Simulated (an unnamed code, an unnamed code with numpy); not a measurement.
# CdS (Greenockite): band edges against volume, part 2 of 2

How do the gap and the masses of CdS (Greenockite) follow its volume? The cell was relaxed beforehand at this level; its volume lies 1.2 % over that of the starting entry.

unnamed code; DFT r2SCAN, scalar-relativistic, plane waves, PAW; PAW set soft_1.

So far, gap on the ground-state mesh (eV): step 2 (tight relaxation) 1.63; step 8 (band edges, V/V0 = 1.02) 1.58; step 10 (band edges, V/V0 = 0.96) 1.73; step 12 (band edges, V/V0 = 1.04) 1.53; step 14 (band edges, V/V0 = 0.94) 1.77.

The database entry behind the starting cell differs from later determinations by our own check (about 0.35 % long), so it need not match the best structure at ambient conditions.

### Step 15. Cell, V/V0 = 1.06

The cell differs from the one that the last finished run ended in (a 4.079 → 4.247 Å, b 4.079 → 4.247 Å, c 6.633 → 6.900 Å).

input.yaml

```yaml
crystal:
  lattice:
    - [4.246667233, 0.0, 0.0]
    - [-2.1233336165, 3.6777217052, 0.0]
    - [0.0, 0.0, 6.8998417356]
  atoms:
    - { symbol: Cd, position: [0.3333333333, 0.6666666667, -0.0009648008] }
    - { symbol: Cd, position: [0.6666666667, 0.3333333333, 0.4990351992] }
    - { symbol: S, position: [0.3333333333, 0.6666666667, 0.3759648008] }
    - { symbol: S, position: [0.6666666667, 0.3333333333, 0.8759648008] }
kpoints:
  mp_grid: { grid: [6, 6, 4] }
hamiltonian:
  xc: r2scan
  pseudopotentials: { kind: paw, paw: { folder: soft_1 } }
scf:
  occupations: { method: gaussian, width: 0.02 }
output:
  forces: true
  stress: true
  eigenvalues: true
relax:
  adjacent_minimum: "off"
  f_tol: 0.001
  max_steps: 60
  cell: { stress_tol: 0.02, fix: [volume] }
```

Command:

```sh
$ dft run input.yaml --threads 8 --pin off --max-ram 16384MiB --backend cpu --events-out ev --progress --plain --runs-dir out
```

Run time: 8.3 s. Hardware: 8 threads of Arm Neoverse V2, shared host; peak memory 0.67 GiB; 60 s of CPU time.

The pressure is -3.09 GPa.

### Step 16. Band edges, V/V0 = 1.06

input.yaml

```yaml
crystal:
  lattice:
    - [4.2471373696, 0.0, 0.0]
    - [-2.1235686848, 3.6781288555, 0.0]
    - [0.0, 0.0, 6.8983142649]
  atoms:
    - { symbol: Cd, position: [0.3333333333, 0.6666666667, -0.0010561577] }
    - { symbol: Cd, position: [0.6666666667, 0.3333333333, 0.4989438423] }
    - { symbol: S, position: [0.3333333333, 0.6666666667, 0.3760561577] }
    - { symbol: S, position: [0.6666666667, 0.3333333333, 0.8760561577] }
kpoints:
  mp_grid: { grid: [6, 6, 4] }
hamiltonian:
  xc: r2scan
  pseudopotentials: { kind: paw, paw: { folder: soft_1 } }
scf:
  occupations: { method: gaussian, width: 0.01 }
  n_extra_bands: 10
output:
  eigenvalues: true
  eigenstates:
    kpoints:
      - [0.0, 0.0, 0.0]
      - [0.005407623, -0.002703812, 0.0]
      - [0.0, 0.004683139, 0.0]
      - [0.0, 0.0, 0.008783207]
      - [0.003823767, 0.001399596, 0.0]
      - [0.003823767, -0.005223363, 0.0]
      - [0.003823767, -0.001911884, 0.006210665]
      - [0.003823767, -0.001911884, -0.006210665]
      [... 98 more points cut here ...]
checkpoint:
  read: start.run
  write: ck
  compress: false
  write_wavefunctions: false
  write_every: 100000
```

The job ended after 8.5 s (8 threads; peak memory 0.77 GiB).

Principal masses from central differences at 0.008 and 0.03 1/Å; none where several bands meet, where no mass tensor could be fitted or where the gap at the point is too small for a parabola. Band extrema:

| band | point | k1 | k2 | k3 | valleys in the zone | degeneracy | E - E_VBM (eV) | direct gap there (eV) | m1 (m_e) | m2 (m_e) | m3 (m_e) | DOS mass of one valley (m_e) | conductivity mass (m_e) | non-parabolicity (1/eV) |
| --- | --- | --- | --- | --- | --- | --- | --- | --- | --- | --- | --- | --- | --- | --- |
| conduction | Γ | 0 | 0 | 0 | 1 | 1 | 1.482 | 1.482 | 0.142 | 0.152 | 0.152 | 0.149 | 0.149 | - |
| valence | Γ | 0 | 0 | 0 | 1 | 2 | 0 | 1.482 | - | - | - | - | - | - |

The gap is 1.482 eV, -145 meV against the first member of the series.

### Step 17. Cell, V/V0 = 0.91

The cell differs from the one that the last finished run ended in (a 4.247 → 4.036 Å, b 4.247 → 4.036 Å, c 6.898 → 6.558 Å).

input.yaml

```yaml
crystal:
  lattice:
    - [4.0360828592, 0.0, 0.0]
    - [-2.0180414296, 3.4953502878, 0.0]
    - [0.0, 0.0, 6.5576913452]
  atoms:
    - { symbol: Cd, position: [0.3333333333, 0.6666666667, -0.0009648008] }
    - { symbol: Cd, position: [0.6666666667, 0.3333333333, 0.4990351992] }
    - { symbol: S, position: [0.3333333333, 0.6666666667, 0.3759648008] }
    - { symbol: S, position: [0.6666666667, 0.3333333333, 0.8759648008] }
kpoints:
  mp_grid: { grid: [6, 6, 4] }
hamiltonian:
  xc: r2scan
  pseudopotentials: { kind: paw, paw: { folder: soft_1 } }
scf:
  occupations: { method: gaussian, width: 0.02 }
output:
  forces: true
  stress: true
  eigenvalues: true
relax:
  adjacent_minimum: "off"
  f_tol: 0.001
  max_steps: 60
  cell: { stress_tol: 0.02, fix: [volume] }
```

Run time: 6.8 s. Hardware: 8 threads; peak memory 0.61 GiB; 49 s of CPU time.

The pressure is 7.02 GPa.

### Step 18. Band edges, V/V0 = 0.91

input.yaml

```yaml
crystal:
  lattice:
    - [4.0335992859, 0.0, 0.0]
    - [-2.016799643, 3.4931994503, 0.0]
    - [0.0, 0.0, 6.5657692526]
  atoms:
    - { symbol: Cd, position: [0.3333333333, 0.6666666667, -0.0006262117] }
    - { symbol: Cd, position: [0.6666666667, 0.3333333333, 0.4993737883] }
    - { symbol: S, position: [0.3333333333, 0.6666666667, 0.3756262117] }
    - { symbol: S, position: [0.6666666667, 0.3333333333, 0.8756262117] }
kpoints:
  mp_grid: { grid: [6, 6, 4] }
hamiltonian:
  xc: r2scan
  pseudopotentials: { kind: paw, paw: { folder: soft_1 } }
scf:
  occupations: { method: gaussian, width: 0.01 }
  n_extra_bands: 10
output:
  eigenvalues: true
  eigenstates:
    kpoints:
      - [0.0, 0.0, 0.0]
      - [0.005135738, -0.002567869, 0.0]
      - [0.0, 0.00444768, 0.0]
      - [0.0, 0.0, 0.008359797]
      - [0.003631515, 0.001329227, 0.0]
      - [0.003631515, -0.004960742, 0.0]
      - [0.003631515, -0.001815758, 0.005911269]
      - [0.003631515, -0.001815758, -0.005911269]
      [... 98 more points cut here ...]
checkpoint:
  read: start.run
  write: ck
  compress: false
  write_wavefunctions: false
  write_every: 100000
```

Run time: 7.3 s. Hardware: 8 threads; peak memory 0.69 GiB; 56 s of CPU time.

Principal masses from central differences at 0.008 and 0.03 1/Å; none where several bands meet, where no mass tensor could be fitted or where the gap at the point is too small for a parabola. Band extrema:

| band | point | k1 | k2 | k3 | valleys in the zone | degeneracy | E - E_VBM (eV) | direct gap there (eV) | m1 (m_e) | m2 (m_e) | m3 (m_e) | DOS mass of one valley (m_e) | conductivity mass (m_e) | non-parabolicity (1/eV) |
| --- | --- | --- | --- | --- | --- | --- | --- | --- | --- | --- | --- | --- | --- | --- |
| conduction | Γ | 0 | 0 | 0 | 1 | 1 | 1.847 | 1.847 | 0.158 | 0.171 | 0.171 | 0.167 | 0.167 | - |
| valence | Γ | 0 | 0 | 0 | 1 | 2 | 0 | 1.847 | - | - | - | - | - | - |

The gap is 1.847 eV, +220 meV against the first member of the series.

### Step 19. Cell, V/V0 = 0.88

The cell differs from the one that the last finished run ended in (a 4.034 → 3.991 Å, b 4.034 → 3.991 Å, c 6.566 → 6.485 Å).

input.yaml

```yaml
crystal:
  lattice:
    - [3.9912337819, 0.0, 0.0]
    - [-1.9956168909, 3.4565098475, 0.0]
    - [0.0, 0.0, 6.4848220767]
  atoms:
    - { symbol: Cd, position: [0.3333333333, 0.6666666667, -0.0009648008] }
    - { symbol: Cd, position: [0.6666666667, 0.3333333333, 0.4990351992] }
    - { symbol: S, position: [0.3333333333, 0.6666666667, 0.3759648008] }
    - { symbol: S, position: [0.6666666667, 0.3333333333, 0.8759648008] }
kpoints:
  mp_grid: { grid: [6, 6, 4] }
hamiltonian:
  xc: r2scan
  pseudopotentials: { kind: paw, paw: { folder: soft_1 } }
scf:
  occupations: { method: gaussian, width: 0.02 }
output:
  forces: true
  stress: true
  eigenvalues: true
relax:
  adjacent_minimum: "off"
  f_tol: 0.001
  max_steps: 60
  cell: { stress_tol: 0.02, fix: [volume] }
```

Wall time 7.2 s (8 threads); peak memory 0.62 GiB; 51 s of CPU time.

The pressure is 10.25 GPa.

### Step 20. Band edges, V/V0 = 0.88

input.yaml

```yaml
crystal:
  lattice:
    - [3.9860510456, 0.0, 0.0]
    - [-1.9930255228, 3.4520214663, 0.0]
    - [0.0, 0.0, 6.5016964076]
  atoms:
    - { symbol: Cd, position: [0.3333333333, 0.6666666667, -0.0002901743] }
    - { symbol: Cd, position: [0.6666666667, 0.3333333333, 0.4997098257] }
    - { symbol: S, position: [0.3333333333, 0.6666666667, 0.3752901743] }
    - { symbol: S, position: [0.6666666667, 0.3333333333, 0.8752901743] }
kpoints:
  mp_grid: { grid: [6, 6, 4] }
hamiltonian:
  xc: r2scan
  pseudopotentials: { kind: paw, paw: { folder: soft_1 } }
scf:
  occupations: { method: gaussian, width: 0.01 }
  n_extra_bands: 10
output:
  eigenvalues: true
  eigenstates:
    kpoints:
      - [0.0, 0.0, 0.0]
      - [0.005075198, -0.002537599, 0.0]
      - [0.0, 0.00439525, 0.0]
      - [0.0, 0.0, 0.008278217]
      - [0.003588707, 0.001313558, 0.0]
      - [0.003588707, -0.004902265, 0.0]
      - [0.003588707, -0.001794353, 0.005853583]
      - [0.003588707, -0.001794353, -0.005853583]
      [... 98 more points cut here ...]
checkpoint:
  read: start.run
  write: ck
  compress: false
  write_wavefunctions: false
  write_every: 100000
```

Elapsed: 7.3 s, on 8 threads; peak memory 0.68 GiB.

Principal masses from central differences at 0.008 and 0.03 1/Å; none where several bands meet, where no mass tensor could be fitted or where the gap at the point is too small for a parabola. Band extrema:

| band | point | k1 | k2 | k3 | valleys in the zone | degeneracy | E - E_VBM (eV) | direct gap there (eV) | m1 (m_e) | m2 (m_e) | m3 (m_e) | DOS mass of one valley (m_e) | conductivity mass (m_e) | non-parabolicity (1/eV) |
| --- | --- | --- | --- | --- | --- | --- | --- | --- | --- | --- | --- | --- | --- | --- |
| conduction | Γ | 0 | 0 | 0 | 1 | 1 | 1.918 | 1.918 | 0.161 | 0.176 | 0.176 | 0.171 | 0.17 | - |
| valence | Γ | 0 | 0 | 0 | 1 | 2 | 0 | 1.918 | - | - | - | - | - | - |

The gap is 1.918 eV, +291 meV against the first member of the series.

### Step 21. The series

This step: DFT r2SCAN, scalar-relativistic, plane waves, PAW; PAW set soft_1 (unnamed code with numpy post-processing).

Volume imposed, shape and ions relaxed. Series, by row:

| V/V0 | strain of the first free axis | strain of the second free axis | pressure (GPa) | volume (Å³/atom) | gap (eV) | VBM | CBM | electron conductivity mass (m_e) | hole conductivity mass (m_e) | next valence level below the top (eV) |
| --- | --- | --- | --- | --- | --- | --- | --- | --- | --- | --- |
| 0.88 | - | - | 10.25 | 22.37 | 1.918 | Γ | Γ | 0.17 | 1.07 | 0.0773 |
| 0.91 | - | - | 7.02 | 23.13 | 1.847 | Γ | Γ | 0.167 | 1.13 | 0.0633 |
| 0.94 | - | - | 4.29 | 23.89 | 1.774 | Γ | Γ | 0.163 | 1.18 | 0.0532 |
| 0.96 | - | - | 2.7 | 24.4 | 1.725 | Γ | Γ | 0.161 | 1.22 | 0.0477 |
| 0.98 | - | - | 1.28 | 24.91 | 1.676 | Γ | Γ | 0.158 | 1.25 | 0.0426 |
| 1 | - | - | 0 | 25.42 | 1.627 | Γ | Γ | 0.156 | 1.29 | 0.0389 |
| 1.02 | - | - | -1.14 | 25.92 | 1.578 | Γ | Γ | 0.153 | 1.33 | 0.0351 |
| 1.04 | - | - | -2.17 | 26.43 | 1.53 | Γ | Γ | 0.151 | 1.36 | 0.0318 |
| 1.06 | - | - | -3.09 | 26.94 | 1.482 | Γ | Γ | 0.149 | 1.4 | 0.0285 |

### Step 22. Results

| Item | Value |
| --- | --- |
| V/V0 = 0.88 | gap 1.918 eV, electron conductivity mass 0.17 mₑ, pressure 10.2 GPa |
| V/V0 = 0.91 | gap 1.847 eV, electron conductivity mass 0.167 mₑ, pressure 7.0 GPa |
| V/V0 = 0.94 | gap 1.774 eV, electron conductivity mass 0.163 mₑ, pressure 4.3 GPa |
| V/V0 = 0.96 | gap 1.725 eV, electron conductivity mass 0.161 mₑ, pressure 2.7 GPa |
| V/V0 = 0.98 | gap 1.676 eV, electron conductivity mass 0.158 mₑ, pressure 1.3 GPa |
| V/V0 = 1 | gap 1.627 eV, electron conductivity mass 0.156 mₑ, pressure 0.0 GPa |
| V/V0 = 1.02 | gap 1.578 eV, electron conductivity mass 0.153 mₑ, pressure -1.1 GPa |
| V/V0 = 1.04 | gap 1.530 eV, electron conductivity mass 0.151 mₑ, pressure -2.2 GPa |
| V/V0 = 1.06 | gap 1.482 eV, electron conductivity mass 0.149 mₑ, pressure -3.1 GPa |

**Reading.** A parabola through the 5 volumes nearest rest with the conduction minimum at Γ gives dE_g/dlnV = -2.45 eV at V/V0 = 1, and the pressures give a bulk modulus of 61 GPa there, so the gap moves by 40 meV/GPa. The structure type is kept, and no dislocations or phase changes relieve the strain. Masses in the series are curvatures where the edge is a single band and thermal averages where it is degenerate or crowded, so they are not all alike in kind. Semilocal functionals usually give gaps that are too small, and light masses that are too light along with them. Spin–orbit coupling is left out, which can shift and split bands of the heavier elements. The PAW files were made for PBE, whichever functional acts on the valence electrons.

[Launcher and loader lines and one remark on files are left out of these logs.]

[Logs are printed without paths, hosts, clocks, repeated set-up lines and the standing remarks that a program may print on its own settings, such as how far it seeks lower states.]

[Hosts, paths, dates, database ids (printed as entryN), source tags and the programs' standing remarks are cut or masked in the printed files.]
